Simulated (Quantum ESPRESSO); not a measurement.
Computed results, one entry a study.

### TaAgO3 (Pm-3m): modes at Γ and the response to a field

Symmetry: Pm-3m, No. 221, cubic system. Conventional cell: a = 3.906 Å, b = 3.906 Å, c = 3.906 Å, α = 90.00°, β = 90.00°, γ = 90.00°. Ta has 6 O at 1.95 Å nearest. Nearest to Ag lie 12 O at 2.76 Å. Nearest to O lie 2 Ta at 1.95 Å and 4 Ag at 2.76 Å. Farther neighbours and most contacts between anions are not listed.

```
CELL_PARAMETERS angstrom
3.90586 0.00000 0.00000
0.00000 3.90586 0.00000
0.00000 0.00000 3.90586
ATOMIC_POSITIONS crystal
Ta 0.00000 0.00000 0.00000
Ag 0.50000 0.50000 0.50000
O 0.00000 0.00000 0.50000
O 0.00000 0.50000 0.00000
O 0.50000 0.00000 0.00000
```

```yaml
method: DFT LDA, scalar-relativistic, plane waves, PseudoDojo norm-conserving pseudopotentials
program: Quantum ESPRESSO 7.5
settings_of_one_run: cutoff 95 Ry, 8×8×8 k-mesh, fixed occupations, response threshold 1.00e-18, field response on, q point (0, 0, 0)
notes: No static dielectric constant is given: the sum that dynmat.x prints leaves out imaginary modes and those under about 10 cm⁻¹. The lowest optical mode, 5.4 cm⁻¹, is so soft that its value and sign are not settled by this run. These are harmonic frequencies at zero temperature: anharmonic shifts and linewidths and thermal expansion are left out. Spin-orbit coupling is left out, which can matter for the heavy elements here. The structure comes from a database and need not be the phase that is stable at ambient conditions.
space_group_after_relaxation: Pm-3m
volume_per_atom: 11.9 Å³
gap_on_the_k_mesh: 1.62 eV
highest_optical_zone_centre_mode_no_lo_to_term: 584.6 cm⁻¹
lowest_optical_zone_centre_mode: 5.41 cm⁻¹
highest_mode_moved_by_the_lo_to_term: 823.2 cm⁻¹
mean_high_frequency_dielectric_constant: 6.61
largest_born_charge_in_size_third_of_the_trace: 8.83 e
imaginary_optical_modes_at_the_zone_centre_no_q_mesh_in_this_session: none
```

At the LDA level the optical modes of TaAgO3 (Pm-3m) at the zone centre (no LO-TO term) run from 5 to 585 cm⁻¹. Along the directions run, the highest mode that the macroscopic field moves lies at 823 cm⁻¹.

Wall times in the study that this comes from, which may hold more runs than are used here (LDA, TaAgO3, 5 atoms), on shared hosts:

| program | run | k-mesh | cutoff | hardware | runs | wall time |
| --- | --- | --- | --- | --- | --- | --- |
| Quantum ESPRESSO's pw.x | SCF | 4×4×4 | 95 Ry | 8 MPI ranks of Arm Neoverse V2 | 1 | 6.5 s |
| Quantum ESPRESSO's pw.x | cell relaxation | 6×6×6 | 114 Ry | 8 MPI ranks of Arm Neoverse V2 | 1 | 1.7 min |
| Quantum ESPRESSO's pw.x | SCF | 8×8×8 | 95 Ry | 8 MPI ranks of Arm Neoverse V2 | 1 | 23 s |
| Quantum ESPRESSO's ph.x | phonons by linear response | 8×8×8 | 95 Ry | 8 MPI ranks of Arm Neoverse V2 | 1 | 14 min |
| Quantum ESPRESSO's dynmat.x | zone-centre modes, IR and Raman | 8×8×8 | 95 Ry | 1 thread of Arm Neoverse V2 | 3 | 0.47 to 0.49 s each |
| Quantum ESPRESSO's dynmat.x | zone-centre modes, IR and Raman (altered settings) | 8×8×8 | 95 Ry | 1 thread of Arm Neoverse V2 | 1 | 0.47 s |

Each time is that of one step. Some steps read the files of earlier runs, which need not all be listed here.

[Host names and launcher messages were left out of these logs when they were recorded.]

[Logs are printed without paths, hosts, clocks, repeated set-up lines and the standing remarks that a program may print on its own settings, such as how far it seeks lower states.]

[Hosts, paths, dates, database ids (printed as entryN), source tags and the programs' standing remarks are cut or masked in the printed files.]
